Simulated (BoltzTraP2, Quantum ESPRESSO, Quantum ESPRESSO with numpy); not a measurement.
## InP: band edges, effective masses and transport

How do electrons and holes move in InP? Find the band edges, their curvature and the transport coefficients against doping.

Calculated with Quantum ESPRESSO 7.5; DFT PBEsol, scalar-relativistic, plane waves, PseudoDojo norm-conserving pseudopotentials.

Most raw output is cut from this account.

The database entry behind the starting cell differs from later determinations by our own check (0.1 to 0.3 % short, probably kX units), so it need not match the best structure at ambient conditions.

## Step 1: The structure

It takes space group F-43m (No. 216, cubic). The conventional cell has a = 5.861 Å, b = 5.861 Å, c = 5.861 Å, α = 90.00°, β = 90.00°, γ = 90.00°. In has 4 P at 2.54 Å nearest. P has 4 In at 2.54 Å nearest. Farther neighbours are not listed.

## Step 2: A first look on a coarse mesh

A cheap first run: it tells metal from semiconductor and sets the mesh and the occupations of what follows.

probe.in reads:

```
&CONTROL
  calculation = 'scf'
  prefix      = 'x'
  outdir      = './tmp'
  pseudo_dir  = './pseudo'
  tprnfor     = .true.
  tstress     = .true.
  verbosity   = 'high'
/
&SYSTEM
  ibrav       = 0
  nat         = 2
  ntyp        = 2
  ecutwfc     = 70.0
  occupations = 'smearing'
  smearing    = 'gaussian'
  degauss     = 0.01
/
&ELECTRONS
  conv_thr         = 1.0d-07
  mixing_beta      = 0.7
  electron_maxstep = 100
/
ATOMIC_SPECIES
 In    114.8180  In.upf
 P      30.9738  P.upf
CELL_PARAMETERS angstrom
     0.000000000    2.930500000    2.930500000
     2.930500000    0.000000000    2.930500000
     2.930500000    2.930500000    0.000000000
ATOMIC_POSITIONS crystal
 In     0.000000000   0.000000000   0.000000000
 P      0.750000000   0.750000000   0.750000000
K_POINTS automatic
 6 6 6 0 0 0
```

Launch:

```bash
> OMP_NUM_THREADS=1 mpirun -n 8 pw.x -nk 8 -in probe.in > probe.out
```

Run time: 2.2 s. Hardware: 8 MPI ranks of Arm Neoverse V2, shared host; peak memory 0.08 GiB; 17 s of CPU time.

This step gave:

* free energy: -1992.7831 eV
* energy per atom: -996.3916 eV
* volume per atom: 25.17 Å³
* pressure: 0.661 GPa
* gap on the ground-state mesh: 0.6108 eV

The cell starts near rest (0.7 GPa), and the mesh shows a gap of 0.61 eV.

## Step 3: Ground state

The self-consistent density of the unstrained cell, on which its band runs build.

scf.in, as its differences from probe.in of step 2:

```diff
@@ -7,3 +7,2 @@
   tstress     = .true.
-  verbosity   = 'high'
 /
@@ -14,8 +13,7 @@
   ecutwfc     = 70.0
-  occupations = 'smearing'
-  smearing    = 'gaussian'
-  degauss     = 0.01
+  occupations = 'fixed'
+  nbnd        = 11
 /
 &ELECTRONS
-  conv_thr         = 1.0d-07
+  conv_thr         = 1.0d-12
   mixing_beta      = 0.7
@@ -34,2 +32,2 @@
 K_POINTS automatic
- 6 6 6 0 0 0
+ 8 8 8 0 0 0
```

Launch:

```bash
> OMP_NUM_THREADS=1 mpirun -n 8 pw.x -nk 8 -in scf.in > scf.out
```

Run time: 4.5 s. Hardware: 8 MPI ranks; peak memory 0.08 GiB.

This step gave:

```
free energy                  : -1992.7949 eV
energy per atom              : -996.3974 eV
pressure                     : 0.697 GPa
gap on the ground-state mesh : 0.6134 eV
```

At this level the gap is 0.61 eV on the k-mesh of the self-consistent run, which can miss the band edges.

## Step 4: Band mesh and path

A mesh of 20×20×20 points at fixed density shows where the extrema lie and feeds the interpolation.

nscf.in reads:

```
&CONTROL
  verbosity = 'high'
  calculation = 'nscf'
  prefix      = 'x'
  outdir      = './tmp'
  pseudo_dir  = './pseudo'
/
&SYSTEM
  nbnd = 17
  ibrav       = 0
  nat         = 2
  ntyp        = 2
  ecutwfc     = 70.0
  occupations = 'fixed'
/
&ELECTRONS
  diago_full_acc = .true.
  diago_thr_init = 1.0d-9
  conv_thr         = 1.0d-12
  mixing_beta      = 0.7
  electron_maxstep = 100
/
ATOMIC_SPECIES
 In    114.8180  In.upf
 P      30.9738  P.upf
CELL_PARAMETERS angstrom
     0.000000000    2.930500000    2.930500000
     2.930500000    0.000000000    2.930500000
     2.930500000    2.930500000    0.000000000
ATOMIC_POSITIONS crystal
 In     0.000000000   0.000000000   0.000000000
 P      0.750000000   0.750000000   0.750000000
K_POINTS automatic
 20 20 20 0 0 0
```

Launch:

```bash
> OMP_NUM_THREADS=1 mpirun -n 8 pw.x -nk 8 -in nscf.in > nscf.out
```

Elapsed: 25 s, on 8 MPI ranks; peak memory 0.08 GiB; 3.3 min of CPU time.

This step gave:

```
gap on the band mesh : 0.6134 eV
```

## Step 5: Effective masses

Central differences along 13 directions give the curvature at each extremum. Two step lengths are used, which the caption names.

bands.in, as its differences from nscf.in of step 4:

```diff
@@ -2,3 +2,3 @@
   verbosity = 'high'
-  calculation = 'nscf'
+  calculation = 'bands'
   prefix      = 'x'
@@ -32,3 +32,12 @@
  P      0.750000000   0.750000000   0.750000000
-K_POINTS automatic
- 20 20 20 0 0 0
+K_POINTS crystal
+ 159
+   0.000000000  0.000000000  0.000000000 1
+   0.000000000  0.003731228  0.003731228 1
+   0.003731228  0.000000000  0.003731228 1
+   0.003731228  0.003731228  0.000000000 1
+   0.002638377  0.002638377  0.005276754 1
+  -0.002638377  0.002638377  0.000000000 1
+   0.002638377  0.005276754  0.002638377 1
+  -0.002638377  0.000000000  0.002638377 1
+      [... 151 more points cut here ...]
```

Launch:

```bash
> OMP_NUM_THREADS=1 mpirun -n 8 pw.x -nk 8 -in bands.in > bands.out
```

Wall time 21 s (8 MPI ranks); peak memory 0.08 GiB; 2.7 min of CPU time.

This step gave:

| Quantity | Value |
| --- | --- |
| gap | 0.6134 eV |
| least direct gap at the extrema | 0.6134 eV |

Principal masses from central differences at 0.008 and 0.03 1/Å; none where several bands meet, where no mass tensor could be fitted or where the gap at the point is too small for a parabola; 0.04 and 0.08 1/Å away from Γ, where the plane-wave count jumps with k. Band extrema:

| band | point | k1 | k2 | k3 | valleys in the zone | degeneracy | E - E_VBM (eV) | direct gap there (eV) | m1 (m_e) | m2 (m_e) | m3 (m_e) | DOS mass of one valley (m_e) | conductivity mass (m_e) | non-parabolicity (1/eV) |
| --- | --- | --- | --- | --- | --- | --- | --- | --- | --- | --- | --- | --- | --- | --- |
| conduction | Γ | 0 | 0 | 0 | 1 | 1 | 0.6134 | 0.6134 | 0.0484 | 0.0484 | 0.0484 | 0.0484 | 0.0484 | 1.7 |
| conduction | L | 0 | 0 | 0.5 | 4 | 1 | 1.399 | 2.382 | 0.138 | 0.138 | 1.99 | 0.336 | 0.2 | - |
| valence | Γ | 0 | 0 | 0 | 1 | 3 | 0 | 0.6134 | - | - | - | - | - | - |

Cartesian directions of the cell. Directional masses, by row:

| band | point | branch from the edge | offset from the edge (eV) | m along 100 (m_e) | m along 010 (m_e) | m along 001 (m_e) | m along 110 (m_e) | m along 101 (m_e) | m along 011 (m_e) | m along 111 (m_e) |
| --- | --- | --- | --- | --- | --- | --- | --- | --- | --- | --- |
| conduction | Γ | 1 | 0 | 0.0483 | 0.0483 | 0.0483 | 0.0484 | 0.0484 | 0.0484 | 0.0484 |
| conduction | L | 1 | 0 | 0.199 | 0.199 | 0.199 | 0.362 | 0.138 | 0.138 | 0.154 |
| valence | Γ | 1 | 0 | 0.425 | 0.425 | 0.425 | 2.58 | 2.58 | 2.58 | 0.96 |
| valence | Γ | 2 | 0 | 0.425 | 0.425 | 0.425 | 0.424 | 0.424 | 0.424 | 0.96 |
| valence | Γ | 3 | 0 | 0.0481 | 0.0481 | 0.0481 | 0.044 | 0.044 | 0.044 | 0.0428 |

Band alignment, in eV, zero at the valence-band maximum:

|  | energy (eV) |
| --- | --- |
| conduction Γ | 0.61 |
| conduction L | 1.40 |
| valence Γ | 0.00 |
| valence Γ | 0.00 |
| valence Γ | 0.00 |

The refined gap is 0.613 eV, within a few meV of the value on the ground-state mesh. The valence top is threefold here, which spin–orbit coupling would split.

## Step 6: Boltzmann transport at constant relaxation time

Boltzmann transport with one relaxation time: doping only moves the chemical potential, and τ drops out of the Seebeck and Hall coefficients.

This step: DFT PBEsol, scalar-relativistic, plane waves, PseudoDojo norm-conserving pseudopotentials (Quantum ESPRESSO with numpy post-processing).

Numbers from this step:

* hole density-of-states mass at 300 K: 1.36 m_e, all valleys
* electron density-of-states mass at 300 K: 0.0607 m_e, all valleys; rough where light
* gap used: 0.6134 eV

Rigid bands, constant relaxation time; rows that the mesh does not resolve are left out; x, y and z agree. Transport, by row, the first 40 of 42 rows:

| T (K) | doping (cm^-3, + holes) | mu - E_VBM (eV) | S x (uV/K) | sigma/tau x (1/(Ω m s)) | kappa_e/tau x (W/(m K s)) | S² sigma/tau x (W/(m K² s)) | R_H, B along z (cm³/C) | Lorenz number (1e-8 V²/K²) | conductivity mass (m_e) | minority/majority carriers | mean S with tau ~ 1/DOS (uV/K) |
| --- | --- | --- | --- | --- | --- | --- | --- | --- | --- | --- | --- |
| 300 | -1.00e21 | 1.664 | -37.6 | 1.01e20 | 7.49e14 | 1.43e11 | -0.00496 | 2.48 | 0.28 | 4.50e-30 | 5.5 |
| 300 | -3.00e20 | 1.48 | -50.7 | 3.43e19 | 2.62e14 | 8.82e10 | -0.0177 | 2.55 | 0.246 | 1.80e-26 | 17.2 |
| 300 | -1.00e20 | 1.284 | -18 | 1.42e19 | 1.07e14 | 4.59e9 | -0.0594 | 2.52 | 0.199 | 1.10e-22 | 9.7 |
| 300 | -3.00e19 | 1.016 | -25.1 | 6.74e18 | 4.90e13 | 4.26e9 | -0.207 | 2.42 | 0.125 | 1.10e-17 | -10.3 |
| 300 | 1.00e17 | 0.1547 | 752 | 6.10e15 | 3.31e10 | 3.45e9 | 74 | 1.81 | 0.462 | 7.40e-8 | 696.3 |
| 300 | 1.00e18 | 0.0949 | 553.7 | 6.11e16 | 3.31e11 | 1.87e10 | 7.39 | 1.81 | 0.461 | 7.30e-10 | 498.4 |
| 300 | 3.00e18 | 0.0661 | 459.3 | 1.84e17 | 9.94e11 | 3.87e10 | 2.46 | 1.81 | 0.461 | 8.00e-11 | 404.7 |
| 300 | 1.00e19 | 0.0336 | 356.5 | 6.15e17 | 3.32e12 | 7.81e10 | 0.729 | 1.8 | 0.458 | 6.80e-12 | 304.3 |
| 300 | 3.00e19 | 0.0013 | 264.1 | 1.87e18 | 1.01e13 | 1.30e11 | 0.237 | 1.8 | 0.453 | 6.50e-13 | 218.3 |
| 300 | 1.00e20 | -0.0428 | 166.4 | 6.36e18 | 3.53e13 | 1.76e11 | 0.0666 | 1.85 | 0.443 | 3.60e-14 | 134.1 |
| 300 | 3.00e20 | -0.1062 | 89 | 1.89e19 | 1.19e14 | 1.50e11 | 0.0207 | 2.1 | 0.448 | 1.00e-15 | 63.1 |
| 300 | 1.00e21 | -0.2399 | 43.7 | 5.70e19 | 4.04e14 | 1.09e11 | 0.00561 | 2.36 | 0.494 | 1.70e-18 | 25.1 |
| 600 | -1.00e21 | 1.647 | -72.5 | 9.84e19 | 1.44e15 | 5.17e11 | -0.00497 | 2.45 | 0.286 | 1.80e-15 | 2.3 |
| 600 | -3.00e20 | 1.457 | -90.3 | 3.40e19 | 5.90e14 | 2.77e11 | -0.0178 | 2.9 | 0.249 | 2.40e-13 | 48.1 |
| 600 | -1.00e20 | 1.263 | -50.5 | 1.42e19 | 2.59e14 | 3.61e10 | -0.06 | 3.05 | 0.199 | 3.00e-11 | 22.3 |
| 600 | -3.00e19 | 1.004 | -52.4 | 6.55e18 | 9.31e13 | 1.80e10 | -0.211 | 2.37 | 0.129 | 1.50e-8 | -10.1 |
| 600 | -1.00e19 | 0.8272 | -87.6 | 2.91e18 | 3.80e13 | 2.24e10 | -0.64 | 2.17 | 0.0967 | 1.40e-6 | -30.8 |
| 600 | -1.00e18 | 0.6182 | -233.6 | 3.70e17 | 4.18e12 | 2.02e10 | -6.38 | 1.89 | 0.0763 | 7.90e-4 | -179.3 |
| 600 | -1.00e17 | 0.4917 | -398.2 | 4.21e16 | 1.15e12 | 6.68e9 | -56.8 | 4.57 | - | 0.083 | -363.7 |
| 600 | 1.00e17 | 0.363 | 321.9 | 1.03e16 | 3.06e12 | 1.07e9 | -56.7 | 49.5 | - | 0.085 | -550.9 |
| 600 | 1.00e18 | 0.2484 | 624.5 | 6.20e16 | 1.14e12 | 2.42e10 | 6.14 | 3.06 | 0.455 | 0.001 | 74.6 |
| 600 | 3.00e18 | 0.1913 | 538 | 1.85e17 | 2.10e12 | 5.35e10 | 2.15 | 1.89 | 0.457 | 1.10e-4 | 411.1 |
| 600 | 1.00e19 | 0.1281 | 435.5 | 6.16e17 | 6.50e12 | 1.17e11 | 0.645 | 1.76 | 0.458 | 9.90e-6 | 383.7 |
| 600 | 3.00e19 | 0.0686 | 341.6 | 1.85e18 | 1.95e13 | 2.16e11 | 0.214 | 1.76 | 0.458 | 1.00e-6 | 297.6 |
| 600 | 1.00e20 | -0.0031 | 240.7 | 6.14e18 | 6.68e13 | 3.56e11 | 0.0629 | 1.81 | 0.459 | 7.80e-8 | 199.9 |
| 600 | 3.00e20 | -0.086 | 155.1 | 1.81e19 | 2.12e14 | 4.36e11 | 0.0201 | 1.95 | 0.467 | 5.30e-9 | 117.1 |
| 600 | 1.00e21 | -0.2305 | 83.7 | 5.63e19 | 7.43e14 | 3.95e11 | 0.00549 | 2.2 | 0.5 | 9.60e-11 | 51.6 |
| 900 | -3.00e20 | 1.42 | -124.1 | 3.33e19 | 9.43e14 | 5.13e11 | -0.0181 | 3.15 | 0.254 | 8.70e-9 | 52.8 |
| 900 | -1.00e20 | 1.224 | -92.1 | 1.41e19 | 4.58e14 | 1.19e11 | -0.0614 | 3.62 | 0.2 | 3.30e-7 | 24.4 |
| 900 | -3.00e19 | 0.9794 | -86 | 6.23e18 | 1.47e14 | 4.61e10 | -0.217 | 2.63 | 0.136 | 2.60e-5 | -19.2 |
| 900 | -1.00e19 | 0.7992 | -129.2 | 2.69e18 | 5.36e13 | 4.49e10 | -0.658 | 2.21 | 0.105 | 7.80e-4 | -59.3 |
| 900 | -3.00e18 | 0.6577 | -202.1 | 9.44e17 | 2.02e13 | 3.86e10 | -2.14 | 2.38 | 0.091 | 0.016 | -139.6 |
| 900 | -1.00e18 | 0.5664 | -253 | 3.84e17 | 1.70e13 | 2.46e10 | -5.38 | 4.91 | - | 0.14 | -216.3 |
| 900 | -1.00e17 | 0.4947 | -209.5 | 1.87e17 | 2.62e13 | 8.21e9 | -9.86 | 15.6 | - | 0.8 | -285.9 |
| 900 | 1.00e17 | 0.4768 | -163.7 | 1.61e17 | 2.97e13 | 4.32e9 | -10.6 | 20.5 | - | 0.8 | -303.5 |
| 900 | 1.00e18 | 0.4104 | 168.5 | 1.28e17 | 3.71e13 | 3.63e9 | -6.18 | 32.3 | - | 0.15 | -365 |
| 900 | 3.00e18 | 0.3357 | 466.7 | 2.05e17 | 2.54e13 | 4.47e10 | 0.406 | 13.7 | 0.422 | 0.022 | -372.9 |
| 900 | 1.00e19 | 0.2431 | 473.5 | 6.03e17 | 1.72e13 | 1.35e11 | 0.551 | 3.17 | 0.468 | 0.002 | -45 |
| 900 | 3.00e19 | 0.1559 | 390.7 | 1.79e18 | 3.13e13 | 2.73e11 | 0.2 | 1.95 | 0.474 | 2.20e-4 | 253.8 |
| 900 | 1.00e20 | 0.0549 | 290.3 | 5.92e18 | 9.80e13 | 4.98e11 | 0.0597 | 1.84 | 0.476 | 1.80e-5 | 236.1 |

Mean of the diagonal. The Seebeck coefficient by p-type doping:

| p-type doping (cm^-3) | 300 K (μV/K) | 600 K (μV/K) | 900 K (μV/K) |
| --- | --- | --- | --- |
| 1.0e17 | 752 | 322 | -164 |
| 1.0e18 | 554 | 624 | 168 |
| 3.0e18 | 459 | 538 | 467 |
| 1.0e19 | 356 | 436 | 474 |
| 3.0e19 | 264 | 342 | 391 |
| 1.0e20 | 166 | 241 | 290 |
| 3.0e20 | 89 | 155 | 202 |
| 1.0e21 | 43.7 | 83.7 | 119 |

Density of states against energy, zero at the valence-band maximum; read off at these points:

energy (eV), density of states (states/eV/cell) and a bar:
```
    -1.50       1.61 ##############################
    -1.42       1.61 ##############################
    -1.40       1.57 #############################
    -1.30       1.58 #############################
    -1.20       1.53 ############################
    -1.14       1.62 ##############################
    -1.10       1.57 #############################
    -1.00       1.56 #############################
    -0.90       1.08 ####################
    -0.80       0.90 #################
    -0.70       0.78 ##############
    -0.60       0.65 ############
    -0.50       0.55 ##########
    -0.40       0.48 #########
    -0.30       0.37 #######
    -0.20       0.31 ######
    -0.10       0.19 ####
     0.00       0.02 
     0.10       0.00 
     0.20       0.00 
     0.30       0.00 
     0.40       0.00 
     0.50       0.00 
     0.60       0.00 
     0.70       0.00 
     0.80       0.00 
     0.90       0.01 
     1.00       0.01 
     1.10       0.01 
     1.20       0.01 
     1.30       0.02 
     1.40       0.05 #
     1.50       0.11 ##
     1.60       0.18 ###
     1.70       0.36 #######
     1.80       0.58 ###########
     1.90       0.62 ###########
     2.00       0.76 ##############
     2.06       0.87 ################
     2.10       0.81 ###############
```

The hot, lightly doped rows show conduction by both carriers. Its onset is set by the gap, which a semilocal level does not get right.

Settings: bands on 20×20×20 points, 1607 star functions (5 a point), sums on 120×120×120; no shift of the gap.

The thermal density-of-states mass of electrons, 0.061 mₑ, differs from 0.048 mₑ from the curvature and the valley count: the sum on the mesh is rough for so light a band.

## Step 7: BoltzTraP2

A public code on the same bands checks the own sums.

This step: DFT PBEsol, scalar-relativistic, plane waves, PseudoDojo norm-conserving pseudopotentials; rigid bands, constant relaxation time (BoltzTraP2 26.3.1).

Launch:

```bash
> btp2 -vv -n 8 interpolate -m 3 -e -0.1 -E 0.1 x.save
> btp2 -vv -n 8 integrate interpolation.bt2 300:801:250
```

Wall time 4 s (8 threads); peak memory 0.33 GiB.

Resolved: 1.6 or more steps of the interpolation mesh to the thermal or Fermi wavevector, and some 400 points in the thermal shell; interpolated between the rows of .condtens and .halltens to the stated doping; x, y and z agree. Transport, by row:

| T (K) | doping (cm^-3, + holes) | mu - E_VBM (eV) | S x (uV/K) | sigma/tau x (1/(Ω m s)) | kappa_e/tau x (W/(m K s)) | R_H xyz, B along z (cm³/C) | resolved by the mesh |
| --- | --- | --- | --- | --- | --- | --- | --- |
| 300 | -1.00e21 | 1.665 | -46.6 | 1.07e20 | 6.77e14 | -0.00454 | no |
| 300 | -3.00e20 | 1.479 | -51.1 | 3.24e19 | 2.79e14 | -0.0186 | no |
| 300 | -1.00e20 | 1.284 | -2.3 | 1.54e19 | 1.02e14 | -0.0572 | no |
| 300 | -3.00e19 | 1.024 | -84.8 | 6.27e18 | 4.36e13 | -0.21 | no |
| 300 | -1.00e19 | 0.8534 | -80 | 3.23e18 | 2.03e13 | -0.593 | no |
| 300 | -1.00e18 | 0.6634 | -183.8 | 5.40e17 | 9.25e11 | -4.65 | no |
| 300 | 1.00e18 | 0.0955 | 564.8 | 5.81e16 | 3.09e11 | 5.46 | no |
| 300 | 1.00e19 | 0.0342 | 367.2 | 5.88e17 | 3.10e12 | 0.547 | no |
| 300 | 3.00e19 | 0.0019 | 273.7 | 1.81e18 | 9.41e12 | 0.184 | no |
| 300 | 1.00e20 | -0.042 | 171.6 | 6.36e18 | 3.37e13 | 0.0588 | no |
| 300 | 3.00e20 | -0.1055 | 88.6 | 1.94e19 | 1.18e14 | 0.0242 | no |
| 300 | 1.00e21 | -0.2393 | 45.1 | 5.66e19 | 4.07e14 | 0.00509 | no |
| 550 | -1.00e21 | 1.65 | -69 | 9.94e19 | 1.31e15 | -0.00493 | yes |
| 550 | -3.00e20 | 1.462 | -82.6 | 3.38e19 | 5.36e14 | -0.0179 | no |
| 550 | -1.00e20 | 1.27 | -45.7 | 1.46e19 | 2.23e14 | -0.0583 | no |
| 550 | -3.00e19 | 1.008 | -53.1 | 6.42e18 | 9.00e13 | -0.214 | no |
| 550 | -1.00e19 | 0.8337 | -98.8 | 2.92e18 | 3.35e13 | -0.638 | no |
| 550 | -1.00e18 | 0.6248 | -220.9 | 3.99e17 | 3.07e12 | -5.98 | no |
| 550 | 1.00e18 | 0.2218 | 623.8 | 6.16e16 | 7.08e11 | 5.97 | yes |
| 550 | 1.00e19 | 0.1114 | 428.2 | 6.16e17 | 5.72e12 | 0.608 | yes |
| 550 | 3.00e19 | 0.0564 | 333.9 | 1.85e18 | 1.73e13 | 0.204 | yes |
| 550 | 1.00e20 | -0.0104 | 231.7 | 6.22e18 | 6.03e13 | 0.0624 | yes |
| 550 | 3.00e20 | -0.0898 | 144.7 | 1.84e19 | 1.97e14 | 0.021 | no |
| 550 | 1.00e21 | -0.2321 | 77.9 | 5.65e19 | 6.92e14 | 0.00539 | yes |
| 800 | -1.00e21 | 1.631 | -94.1 | 9.63e19 | 1.86e15 | -0.00498 | yes |
| 800 | -3.00e20 | 1.433 | -112.5 | 3.35e19 | 8.40e14 | -0.018 | yes |
| 800 | -1.00e20 | 1.24 | -80.5 | 1.42e19 | 3.86e14 | -0.0602 | no |
| 800 | -3.00e19 | 0.9902 | -72.1 | 6.36e18 | 1.29e14 | -0.216 | no |
| 800 | -1.00e19 | 0.8109 | -120.6 | 2.74e18 | 4.69e13 | -0.657 | no |
| 800 | -1.00e18 | 0.5786 | -258.1 | 3.60e17 | 8.23e12 | -6.1 | no |
| 800 | 1.00e18 | 0.3602 | 405.4 | 8.12e16 | 1.68e13 | -2.51 | yes |
| 800 | 1.00e19 | 0.2038 | 468 | 6.06e17 | 1.05e13 | 0.588 | yes |
| 800 | 3.00e19 | 0.1257 | 377.1 | 1.81e18 | 2.61e13 | 0.201 | yes |
| 800 | 1.00e20 | 0.0346 | 275.5 | 6.02e18 | 8.68e13 | 0.0604 | yes |
| 800 | 3.00e20 | -0.0638 | 187 | 1.78e19 | 2.72e14 | 0.0198 | yes |
| 800 | 1.00e21 | -0.2196 | 107.5 | 5.57e19 | 9.46e14 | 0.00539 | yes |

## Step 8: Results

```json
{
 "gap": "0.613 eV, direct",
 "valence-band maximum": "Γ",
 "conduction-band minimum": "Γ",
 "electron masses (mₑ)": "0.0484, 0.0484, 0.0484",
 "hole masses along [100], from the top branch down (mₑ)": "0.425, 0.425, 0.0481",
 "hole masses along [111], from the top branch down (mₑ)": "0.96, 0.96, 0.0428",
 "Seebeck coefficient at 300 K, p-type 1e19 cm⁻³ (x, y, z)": "356, 356, 356 µV/K"
}
```

InP has a direct gap of 0.61 eV at this level, from Γ to Γ, with conductivity masses of 0.048 mₑ (from the curvature) for electrons and 0.46 mₑ (thermal average) for holes. The conduction valley is nearly isotropic. It turns non-parabolic quickly (1.7 per eV), so the mass rises with filling. The valence top is 3-fold degenerate, so holes have several branches whose masses depend on direction. Spin–orbit coupling, left out here, would split a branch off, which lowers the hole density of states and the p-type Seebeck coefficient. At 1e20 cm⁻³ and 300 K the power factor over τ is larger for holes, by a factor of 38; equal relaxation times are assumed, which favours heavy bands. At low doping and high temperature, carriers excited across this gap cut the Seebeck coefficient and raise the Lorenz number. In a two-band k·p picture mₑ/m* = 1 + E_P/E_g, which gives a Kane energy of 12 eV: the mass scales with the gap, so a level that opens the gap makes the electrons heavier. Between 1e17 and 1e18 cm⁻³ the Seebeck coefficient of holes falls by 198 µV/K, the (k/e) ln 10 = 198 µV/K a decade of a non-degenerate gas. The Lorenz number goes from 1.81 there (1.86 for one parabolic band at constant τ) to 2.36 at 1e21 cm⁻³, near the degenerate limit of 2.44, in 1e-8 V²/K². Semilocal functionals usually give gaps that are too small, and light masses that are too light along with them. Spin–orbit coupling is left out, which can shift and split bands of the heavier elements.

[Launcher and loader lines and one remark on files are left out of these logs.]

[Logs are printed without paths, hosts, clocks, repeated set-up lines and the standing remarks that a program may print on its own settings, such as how far it seeks lower states.]

[Hosts, paths, dates, database ids (printed as entryN), source tags and the programs' standing remarks are cut or masked in the printed files.]
